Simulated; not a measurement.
Computed results, one entry a study.

## Relaxing a frame of liquid ethylene carbonate from 313 K (110 atoms)

The cell holds 110 atoms: 33 O, 33 C and 44 H. Its edges and angles: a = 10.678 Å, b = 10.678 Å, c = 10.678 Å, α = 90.0°, β = 90.0°, γ = 90.0°. 11 ethylene carbonate placed at random, at 1.32 g/cm^3; overlaps pushed apart, then 10 ps at 413 K with MMFF94 bonds, angles, torsions, charges and radii (Halgren, J. Comput. Chem. 17, 490 (1996)) in harmonic and 12-6 forms. Snapshot after 20 ps at 313 K and fixed volume. The density is a measured one.; then relaxed.

* method: Kohn-Sham DFT, LDA, PAW (set soft_2), plane waves (and 1 further level or step)
* program: unnamed code
* settings of one run: cutoff 420 eV, 1×1×1 k-mesh, fixed occupations, threads 4, repeats 1×1×1
* cost: 4 runs, 4.8 min in all on 4 threads of Intel Xeon Platinum 8488C (Sapphire Rapids), shared host (the runs of this entry)
* notes: One k-point samples the zone, so gaps and level spacings can miss the band edges. The program’s warnings: xc potential rough in thin density. The highest filled and lowest empty levels differ by 5.56 eV (at Γ alone); a semilocal functional tends to put such gaps too low. In a disordered cell it changes from sample to sample and from frame to frame. The functional has no dispersion term, which matters for the binding between molecules or layers, where LDA binds through overlap of densities alone.
* energy change in the relaxation: -55.02 meV/atom
* r.m.s. displacement: 1.344 Å
* largest displacement: 3.431 Å
* free energy per atom: -245.5345 eV/atom
* pressure: -0.5273 GPa
* r.m.s. force component: 0.00409 eV/Å
* spacing of highest filled and lowest empty level: 5.562 eV
* wall time of the 4 DFT runs: 4.8 min

Relaxation lowers the energy by 55.0 meV/atom and moves atoms by 1.3 Å r.m.s.; the r.m.s. force component goes from 1.1 to 0.0041 eV/Å, the pressure goes from -0.92 to -0.53 GPa, and the gap from 4.87 to 5.56 eV. From the first step to the last the energy fell by 6.053 eV, and the largest move was 3.43 Å (H40).

[Hosts, paths, dates, database ids (printed as entryN), source tags and the programs' standing remarks are cut or masked in the printed files.]

[The MMFF94 radii named for the starting cell were scaled by 0.96; in molecules described by MMFF94, hydrogen bound to N, O or S took a small fixed 12-6 site in their place.]
